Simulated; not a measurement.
## Phonon-limited resistivity of CaSi2 (R-3m)

Aim: how strongly do electrons couple to phonons in CaSi2 (R-3m), and what resistivity does that give?

Method: DFT PBEsol, scalar-relativistic, plane waves, PAW; PAW set soft_1, in the first sound run; inputs show where later runs differ.

**1. The structure**

It takes space group R-3m (No. 166, trigonal). The conventional cell has a = 3.838 Å, b = 3.838 Å, c = 15.836 Å, α = 90.00°, β = 90.00°, γ = 120.00°. Nearest to Ca lie 8 Si at 3.10 to 3.12 Å. Nearest to Si lie 3 Si at 2.41 Å and 4 Ca at 3.10 to 3.12 Å. Farther neighbours are not listed.

Coordinates:

```cif
data_structure
_symmetry_space_group_name_H-M 'R-3m:H'
_symmetry_Int_Tables_number 166
_cell_length_a 3.8383
_cell_length_b 3.8383
_cell_length_c 15.8355
_cell_angle_alpha 90.000
_cell_angle_beta 90.000
_cell_angle_gamma 120.000
_cell_volume 202.04
loop_
_atom_site_label
_atom_site_type_symbol
_atom_site_symmetry_multiplicity
_atom_site_Wyckoff_symbol
_atom_site_fract_x
_atom_site_fract_y
_atom_site_fract_z
_atom_site_occupancy
Ca1 Ca 3 a 0.00000 0.00000 0.00000 1
Si1 Si 6 c 0.00000 0.00000 0.80316 1
```

**2. Relaxing cell and atoms**

The structure is brought to rest under this functional.

input.yaml

```yaml
crystal:
  lattice:
    - [1.9191307342, 1.108010646, 5.2785132902]
    - [-1.9191307342, 1.108010646, 5.2785132902]
    - [0.0, -2.216021292, 5.2785132902]
  atoms:
    - { symbol: Ca, position: [0.0, 0.0, 0.0] }
    - { symbol: Si, position: [0.80316045, 0.80316045, 0.80316045] }
    - { symbol: Si, position: [0.19683955, 0.19683955, 0.19683955] }
kpoints:
  mp_grid: { grid: [9, 9, 9] }
hamiltonian:
  xc: pbesol
  pseudopotentials: { kind: paw, paw: { folder: soft_1 }, xc_functional: pbe }
scf:
  occupations: { method: gaussian, width: 0.1 }
output:
  forces: true
  stress: true
  eigenvalues: true
relax:
  adjacent_minimum: "off"
  f_tol: 0.005
  max_steps: 80
  cell: { stress_tol: 0.05 }
```

Launch:

```console
> dft run input.yaml --threads 4 --pin off --max-ram 12288MiB --backend cpu --events-out ev --progress --plain --runs-dir out
```

Numbers of over 12 decimals in the logs are rounded to 6 here.

What it wrote:

```text
basis.fft_grid_basis auto: the FFT boxes are laid along the combinations [[1, 0, -1], [0, 1, -1], [0, 0, 1]] of the cell's own vectors, 3.838, 3.838 and 5.725 Å long. The dense box has 27×27×40 points. Along the cell's own vectors, as sized, it would have 40×40×40, 2.19 times as many. Of the 12 symmetry operations that the crystal satisfies within crystal.symmetry.tolerance (time reversal apart; of a slab, those that [...]
Engine: dft, x86_64-unknown-linux-gnu
Pseudopotentials: kind: paw
Pseudopotential: Ca, paw, valence charge 10, recommended cutoff 420 eV (normal), soft_1/Ca.paw
Pseudopotential: Si, paw, valence charge 4, recommended cutoff 420 eV (normal), soft_1/Si.paw
Functional definition: PBEsol
  exchange = pbesol_x
  correlation = pbesol_c
Crystal: 3 atoms, lattice volume = 67.346 Å³
Basis set: ecut = 420 eV, 1325 PW (Γ), FFT grids on a1−a3, a2−a3, a3, exchange–correlation on 54×54×80 points (8 copies of the dense FFT grid, shifted against one another)
Bands: 13, of which v1, the nominal top of the filled ones, is band 9 counted from 1 (8 counted from 0)
Symmetry: 12 space group operations
Space group: R-3m (ITA 166), of the structure as read, at distance tolerance 4.1e-5 Å
k-points: 85 of 729
Non-local potential: Ca, projectors of the file, l = 0: 3, l = 1: 2, l = 2: 2
Non-local potential: Si, projectors of the file, l = 0: 2, l = 1: 2, l = 2: 1
PAW form: soft (Blöchl's): semilocal exchange-correlation on the pseudo side does not see the compensation charge
PAW frozen core: Ca, regenerated for the run's functional, and the local potential with it (the file was generated under x = pbe(κ = 0.804, μ = 0.219515), c = pbe(β = 0.066725))
PAW frozen core: Si, regenerated for the run's functional, and the local potential with it (the file was generated under x = pbe(κ = 0.804, μ = 0.219515), c = pbe(β = 0.066725))
PAW one-centre angular grid: Ca, 110 points (default); XC on 64 Gauss nodes
PAW one-centre angular grid: Si, 110 points (default); XC on 64 Gauss nodes
Initial density: superposition of atomic densities (chi_scale 0.1, normalization cell, long waves kept (reshape's long-wave potential 0.01 eV rms))
Initial wavefunctions: pseudopotential atomic-orbital guess
Functional: x = pbesol(κ = 0.804, μ = 0.123457), c = pbesol(β = 0.046)
SCF iter   1: F=—  HF=-3038.347448 eV  |F-HF|=—  |Δ(HF+E_count)|=         —  Δρ=3.30e-2  dr2=1.16e0  ethr=3.10e-3  ⟨swp⟩=7.4  Hψ=8368  notcnv=0
preconditioner: auto → Kerker (q_TF=auto, 2.190 Å⁻¹)  [metal: Δε(μ)=0.062 eV  Ē_g=6.402 eV  σ=0.100 eV  W_gap=0.33  n_scr=14 (ndim 8)  ℏωp=14.3 eV  f_vac=0.000  D(μ)=0.62/eV (n_scr^D=2)]
SCF iter   2: F=—  HF=-3038.100475 eV  |F-HF|=—  |Δ(HF+E_count)|=   2.47e-1  Δρ=1.99e-2  dr2=4.38e-1  ethr=3.10e-3  ⟨swp⟩=2.2  Hψ=2151  notcnv=0  defer=1
SCF iter   3: F=—  HF=-3037.969772 eV  |F-HF|=—  |Δ(HF+E_count)|=   1.31e-1  Δρ=3.84e-3  dr2=2.36e-2  ethr=2.43e-3  ⟨swp⟩=3.2  Hψ=1984  notcnv=0  defer=1
SCF iter   4: F=—  HF=-3037.964578 eV  |F-HF|=—  |Δ(HF+E_count)|=   5.19e-3  Δρ=1.32e-3  dr2=1.63e-3  ethr=1.31e-4  ⟨swp⟩=1.7  Hψ=1813  notcnv=0  defer=1
SCF iter   5: F=—  HF=-3037.964824 eV  |F-HF|=—  |Δ(HF+E_count)|=   2.45e-4  Δρ=1.67e-4  dr2=2.09e-5  ethr=9.08e-6  ⟨swp⟩=2.2  Hψ=1490  notcnv=0  defer=1
SCF iter   6: F=—  HF=-3037.964827 eV  |F-HF|=—  |Δ(HF+E_count)|=   3.40e-6  Δρ=3.18e-5  dr2=1.14e-6  ethr=1.16e-7  ⟨swp⟩=2.7  Hψ=1741  notcnv=0  defer=1
SCF iter   7: F=-3037.964827 eV  HF=-3037.964827 eV  |F-HF|=2.87e-8  |Δ(HF+E_count)|=   3.32e-7  Δρ=7.33e-6  dr2=9.39e-8  ethr=5.56e-10  ⟨swp⟩=7.5  Hψ=6580  notcnv=0
SCF 1 converged in 7 iterations: F = -3037.964827 eV  dr2 = 9.39e-8
  greatest PAW one-centre occupation: 0.995 electrons in one spin orbital (limit 2), on the Ca atom at site 0 (counted from 0), in its partial waves of l = 0
relax step   1: F+E_penalty+E_count = -3037.96482732 eV  Δ(F+E_penalty+E_count) = +0.000e0 eV  max|allowed force component| = 6.711e-2 eV/Å  Δτ_max = 0.0000 Å  P = -1.532 GPa  Ω = 67.346 Å³  (7 SCF iters, dr2 threshold 1.00e-7 eV, accepted)
Crystal: 3 atoms, lattice volume = 65.237 Å³
Basis set: ecut = 420 eV, 1253 PW (Γ), FFT grids on a1−a3, a2−a3, a3, exchange–correlation on 54×54×80 points (8 copies of the dense FFT grid, shifted against one another)
Initial density: handed on by an earlier stage of this run
Initial wavefunctions: those handed on with the density
iter 1 solved again at ethr=1.57e-5 eV; its pass at ethr=3.10e-3 eV (dr2=2.82e-3 eV) is discarded
SCF iter   1: F=—  HF=-3037.974152 eV  |F-HF|=—  |Δ(HF+E_count)|=         —  Δρ=1.29e-3  dr2=2.88e-3  ethr=1.57e-5  ⟨swp⟩=1.7  Hψ=8631  notcnv=0
preconditioner: auto → Kerker (q_TF=auto, 2.201 Å⁻¹)  [metal: Δε(μ)=0.018 eV  Ē_g=6.905 eV  σ=0.100 eV  W_gap=0.10  n_scr=14 (ndim 8)  ℏωp=14.5 eV  f_vac=0.000  D(μ)=0.94/eV (n_scr^D=2)]
SCF iter   2: F=—  HF=-3037.973619 eV  |F-HF|=—  |Δ(HF+E_count)|=   5.34e-4  Δρ=8.37e-4  dr2=1.24e-3  ethr=1.57e-5  ⟨swp⟩=1.0  Hψ=1108  notcnv=0
SCF iter   3: F=—  HF=-3037.973258 eV  |F-HF|=—  |Δ(HF+E_count)|=   3.60e-4  Δρ=1.73e-4  dr2=4.75e-5  ethr=6.92e-6  ⟨swp⟩=2.0  Hψ=1376  notcnv=0
SCF iter   4: F=—  HF=-3037.973253 eV  |F-HF|=—  |Δ(HF+E_count)|=   5.19e-6  Δρ=5.67e-5  dr2=2.94e-6  ethr=2.64e-7  ⟨swp⟩=2.2  Hψ=1478  notcnv=0
SCF iter   5: F=-3037.973254 eV  HF=-3037.973253 eV  |F-HF|=2.15e-8  |Δ(HF+E_count)|=   4.47e-7  Δρ=8.11e-6  dr2=5.06e-8  ethr=1.67e-9  ⟨swp⟩=7.1  Hψ=6052  notcnv=0
SCF 2 converged in 5 iterations: F = -3037.973254 eV  dr2 = 5.06e-8
relax step   2: F+E_penalty+E_count = -3037.97325351 eV  Δ(F+E_penalty+E_count) = -8.426e-3 eV  max|allowed force component| = 9.051e-2 eV/Å  Δτ_max = 0.0199 Å  P = +0.286 GPa  Ω = 65.237 Å³  energy of the carried Pulay correction = +2.473e-5 eV  (5 SCF iters, dr2 threshold 3.00e-7 eV, accepted)
Crystal: 3 atoms, lattice volume = 65.663 Å³
Basis set: ecut = 420 eV, 1271 PW (Γ), FFT grids on a1−a3, a2−a3, a3, exchange–correlation on 54×54×80 points (8 copies of the dense FFT grid, shifted against one another)
iter 1 solved again at ethr=7.48e-7 eV; its pass at ethr=3.10e-3 eV (dr2=1.35e-4 eV) is discarded
SCF iter   1: F=—  HF=-3037.974328 eV  |F-HF|=—  |Δ(HF+E_count)|=         —  Δρ=3.11e-4  dr2=1.34e-4  ethr=7.48e-7  ⟨swp⟩=2.2  Hψ=8571  notcnv=0
preconditioner: auto → Kerker (q_TF=auto, 2.199 Å⁻¹)  [metal: Δε(μ)=0.006 eV  Ē_g=6.918 eV  σ=0.100 eV  W_gap=0.04  n_scr=14 (ndim 8)  ℏωp=14.5 eV  f_vac=0.000  D(μ)=0.97/eV (n_scr^D=2)]
SCF iter   2: F=—  HF=-3037.974301 eV  |F-HF|=—  |Δ(HF+E_count)|=   2.66e-5  Δρ=1.95e-4  dr2=5.35e-5  ethr=7.43e-7  ⟨swp⟩=1.0  Hψ=1106  notcnv=0
SCF iter   3: F=—  HF=-3037.974288 eV  |F-HF|=—  |Δ(HF+E_count)|=   1.32e-5  Δρ=3.42e-5  dr2=2.13e-6  ethr=2.97e-7  ⟨swp⟩=2.1  Hψ=1347  notcnv=0
SCF iter   4: F=-3037.974288 eV  HF=-3037.974288 eV  |F-HF|=1.46e-8  |Δ(HF+E_count)|=   3.25e-7  Δρ=1.30e-5  dr2=1.69e-7  ethr=1.67e-9  ⟨swp⟩=6.6  Hψ=5701  notcnv=0
SCF 3 converged in 4 iterations: F = -3037.974288 eV  dr2 = 1.69e-7
relax step   3: F+E_penalty+E_count = -3037.97428776 eV  Δ(F+E_penalty+E_count) = -1.034e-3 eV  max|allowed force component| = 1.492e-2 eV/Å  Δτ_max = 0.0071 Å  P = -0.065 GPa  Ω = 65.663 Å³  energy of the carried Pulay correction = +1.966e-5 eV  (4 SCF iters, dr2 threshold 3.00e-7 eV, accepted)
[...]
relax step   4: F+E_penalty+E_count = -3037.97431119 eV  Δ(F+E_penalty+E_count) = -2.343e-5 eV  max|allowed force component| = 4.428e-3 eV/Å  Δτ_max = 0.0007 Å  P = -0.022 GPa  Ω = 65.632 Å³  energy of the carried Pulay correction = +2.003e-5 eV  (3 SCF iters, dr2 threshold 1.39e-8 eV, accepted)
Initial wavefunctions: pseudopotential atomic-orbital guess (no wavefunctions were taken with the density)
iter 1 solved again at ethr=5.44e-7 eV; its pass at ethr=3.10e-3 eV (dr2=9.80e-5 eV) is discarded
SCF iter   1: F=—  HF=-3037.974297 eV  |F-HF|=—  |Δ(HF+E_count)|=         —  Δρ=6.23e-6  dr2=8.22e-9  ethr=5.44e-7  ⟨swp⟩=3.0  Hψ=11108  notcnv=0
eigensolver tolerance schedule: the retry pair's looser diagonalisation over-reported the residual by 11916.20 of it (diagonalisation noise at an unbounded share of the residual, at the tolerance the schedule requests for it); recorded, not acted on — ethr = c·dr2/N_el stays at c = 1.0e-1
SCF iter   2: F=—  HF=-3037.974290 eV  |F-HF|=—  |Δ(HF+E_count)|=   6.65e-6  Δρ=3.41e-6  dr2=3.80e-9  ethr=4.57e-11  ⟨swp⟩=3.1  Hψ=2266  notcnv=0
SCF iter   3: F=—  HF=-3037.974290 eV  |F-HF|=—  |Δ(HF+E_count)|=  9.80e-10  Δρ=5.29e-7  dr2=1.94e-10  ethr=2.11e-11  ⟨swp⟩=2.1  Hψ=1876  notcnv=0
SCF iter   4: F=-3037.974290 eV  HF=-3037.974290 eV  |F-HF|=1.82e-12  |Δ(HF+E_count)|=  3.64e-12  Δρ=2.51e-7  dr2=2.72e-11  ethr=1.00e-12  ⟨swp⟩=6.8  Hψ=5585  notcnv=0
SCF 5 converged in 4 iterations: F = -3037.974290 eV  dr2 = 2.72e-11
relax step   5: F+E_penalty+E_count = -3037.97429004 eV  Δ(F+E_penalty+E_count) = +2.115e-5 eV  max|allowed force component| = 4.400e-3 eV/Å  Δτ_max = 0.0000 Å  P = -0.022 GPa  Ω = 65.632 Å³  stress off target by 2.59e-2 GPa  SCF on the basis re-selected at this cell (its energy is not comparable with the rows above)  (4 SCF iters)
basis re-selected at this cell: Δ(F+E_penalty+E_count) = +2.115e-5 eV, ΔP = +0.000 GPa vs the last step (what re-selecting the basis moved, of the pressure what is left beyond the Pulay correction that the steps carried, after the strain that the cell walked since its last selection, with what the two solves' SCF thresholds leave and, on support functions, any second-order correction that the steps lacked; it is no m [...]
SCF converged after 4 iterations
Free energy (F): -3037.974290 eV
Harris-Foulkes:  -3037.974290 eV  (|F-HF|=1.82e-12)
Internal energy: -3037.969460 eV  (E = F + TS)
E sigma→0 (E₀):  -3037.971875 eV
Entropy (-TS):   -0.004830 eV (-1.610 meV/atom)
Fermi energy:    7.486965 eV
--- Per-component energies (eV) ---
  E_band       = -123.201819
  E_kinetic    = 335.786682
  E_local      = -827.692763  (includes V_loc(G=0)·N_el)
  E_nonlocal   = 136.772588
  E_hartree    = 280.738534
  E_xc         = -238.857385
  E_vxc        = -254.179713  (∫ρ·V_xc dr)
  E_paw        = -1838.957396  (= ΣΔE_a)
  E_vpaw       = -75.365722  (= ΣTr[D̂ρ^β])
  E_aug_tail   = 0.000072  (compensation charges beyond the density's cutoff)
  E_ewald      = -885.941710
  E_core_change = 0.181916  (= ΣΔE_core)
  E_smearing   = -0.004830  (= −TS)
  E_closure    = -0.000000  (closes the sum)
  Σ components = -3037.974290   (vs F -3037.974290, Δ=0.00e0)
--- Forces (eV/Å), atoms counted from 1 ---
  atom   1  Ca     0.00000000     0.00000000    -0.00000000
  atom   2  Si    -0.00000000     0.00000000     0.00439997
  atom   3  Si    -0.00000000    -0.00000000    -0.00439997
  max |Σ_I F_I| component: 3.47e-18 eV/Å
--- Stress (GPa, compression-positive) ---
       -0.025906      -0.000000      -0.000000
       -0.000000      -0.025906       0.000000
       -0.000000       0.000000      -0.013644
  P = ⅓ Tr σ = -0.0218 GPa (-0.218 kbar)
--- Band table (eV; the first three rows and the last of 85) ---
  k-point 0: bands = [... 5 lower, 3.2297, 5.0640, 6.5301, 6.5301, 9.5596, 10.4699, 10.4704, 10.4704]
  k-point 1: bands = [... 5 lower, 3.1984, 5.2728, 5.6260, 6.2745, 9.7793, 10.1094, 10.2511, 10.8136]
  k-point 2: bands = [... 5 lower, 2.8774, 4.4474, 5.7656, 5.7794, 8.8985, 9.4541, 10.4872, 10.8692]
  k-point 84: bands = [... 5 lower, 1.7122, 5.6114, 6.5504, 8.1445, 8.5540, 9.3166, 9.5004, 10.8628]
--- Relaxed structure (4 steps of the walk, 4 accepted, 1 SCFs on fresh bases) ---
  F+E_penalty+E_count = -3037.97429004 eV   max|allowed force component| = 4.400e-3 eV/Å   (the final SCF, on the basis selected at the relaxed cell)
  cell:  # Å, volume = 65.6324 Å³
    - [1.905834, 1.100334, 5.216234]
    - [-1.905834, 1.100334, 5.216234]
    - [0, -2.200668, 5.216234]
  atoms:
    - { symbol: Ca, position: [0, 0, 0] }
    - { symbol: Si, position: [0.802397, 0.802397, 0.802397] }
    - { symbol: Si, position: [0.197603, 0.197603, 0.197603] }
```

It took 3.9 s on 4 threads of Intel Xeon Platinum 8488C (Sapphire Rapids), shared host; peak memory 0.55 GiB.

Relaxation path:

```csv
step,energy less that of the first step (eV),largest force component (eV/Å),pressure (GPa),volume (Å³)
1,0.0000,0.0671,-1.53,67.35
2,-0.0084,0.0905,0.29,65.24
3,-0.0095,0.0149,-0.07,65.66
4,-0.0095,0.0044,-0.02,65.63
5*,-0.0095,0.0044,-0.02,65.63
```

Relaxation steps marked * repeat the geometry before them on a plane-wave basis chosen anew for their cell, so energy and pressure can jump there.

Forces are held to the 12 operations that the run works with; a distortion that breaks them can't arise in this run.

```csv
"conventional cell, symmetrised",before,after,change
a (Å),3.838,3.812,-0.7 %
b (Å),3.838,3.812,-0.7 %
c (Å),15.836,15.649,-1.2 %
volume (Å³/atom),22.45,21.88,-2.5 %
```

The atoms that moved most (Å, as changes of fractional coordinates times the final cell):

```csv
atom,dx,dy,dz,length
Si2,0.000,0.000,-0.012,0.012
Si3,0.000,0.000,0.012,0.012
```

The relaxed structure:

```
Ca Si
1.0
     1.90583    1.10033    5.21623
    -1.90583    1.10033    5.21623
     0.00000   -2.20067    5.21623
Ca Si
1 2
Direct
  0.00000 0.00000 0.00000
  0.80240 0.80240 0.80240
  0.19760 0.19760 0.19760
```

This step gave:

```yaml
pressure: -0.02182 GPa
volume_per_atom: 21.88 Å³/atom
metallic_on_mesh: yes
gap_on_the_k_mesh: 0 eV
```

The largest force is now 0.0044 eV/Å and the largest stress component 0.026 GPa.

**3. Relaxing tightly for phonons**

Residual forces and stress shift phonon frequencies, so the cell is relaxed again, with tight thresholds and the mesh and smearing of this input.

input.yaml, the sections that differ from step 2:

```yaml
crystal:
  lattice:
    - [1.905834386, 1.1003339958, 5.2162336313]
    - [-1.905834386, 1.1003339958, 5.2162336313]
    - [0.0, -2.2006679916, 5.2162336313]
  atoms:
    - { symbol: Ca, position: [0.0, 0.0, 0.0] }
    - { symbol: Si, position: [0.8023972592, 0.8023972592, 0.8023972592] }
    - { symbol: Si, position: [0.1976027408, 0.1976027408, 0.1976027408] }
scf:
  occupations: { method: methfessel_paxton, width: 0.2 }
relax:
  adjacent_minimum: "off"
  f_tol: 0.001
  max_steps: 60
  cell: { stress_tol: 0.01 }
# kpoints, hamiltonian, output: as in step 2
```

What it wrote:

```text
[the first part of the log is left out]
  E_paw        = -1838.959247  (= ΣΔE_a)
  E_vpaw       = -75.367263  (= ΣTr[D̂ρ^β])
  E_aug_tail   = 0.000072  (compensation charges beyond the density's cutoff)
  E_ewald      = -885.993267
  E_core_change = 0.181916  (= ΣΔE_core)
  E_smearing   = -0.000457  (= −TS)
  E_closure    = 0.000000  (closes the sum)
  Σ components = -3037.972217   (vs F -3037.972217, Δ=0.00e0)
--- Forces (eV/Å), atoms counted from 1 ---
  atom   1  Ca     0.00000000     0.00000000    -0.00000000
[...]
-0.000000       0.001493      -0.000000
       -0.000000      -0.000000       0.001249
  P = ⅓ Tr σ = 0.0014 GPa (0.014 kbar)
--- Band table (eV; the first three rows and the last of 85) ---
[...]
--- Relaxed structure (3 steps of the walk, 3 accepted, 1 SCFs on fresh bases) ---
[...]
cell:  # Å, volume = 65.6192 Å³
    - [1.905853, 1.100345, 5.215088]
    - [-1.905853, 1.100345, 5.215088]
    - [0, -2.200690, 5.215088]
  atoms:
    - { symbol: Ca, position: [0, 0, 0] }
    - { symbol: Si, position: [0.802417, 0.802417, 0.802417] }
    - { symbol: Si, position: [0.197583, 0.197583, 0.197583] }
```

The job ended after 3.1 s (4 threads; peak memory 0.55 GiB; 11 s of CPU time).

Little changed from the start: no atom moved by 0.005 Å and no cell edge by 0.1 %.

Numbers from this step:

| Property | Result |
| --- | --- |
| pressure | 0.001412 GPa |
| volume per atom | 21.87 Å³/atom |

The largest force is now 2.5e-5 eV/Å and the largest stress component 0.0015 GPa, small enough for phonons.

(Continued in part 2 of 3.)

[Logs are printed without paths, hosts, clocks, repeated set-up lines and the standing remarks that a program may print on its own settings, such as how far it seeks lower states.]

[Hosts, paths, dates, database ids (printed as entryN), source tags and the programs' standing remarks are cut or masked in the printed files.]
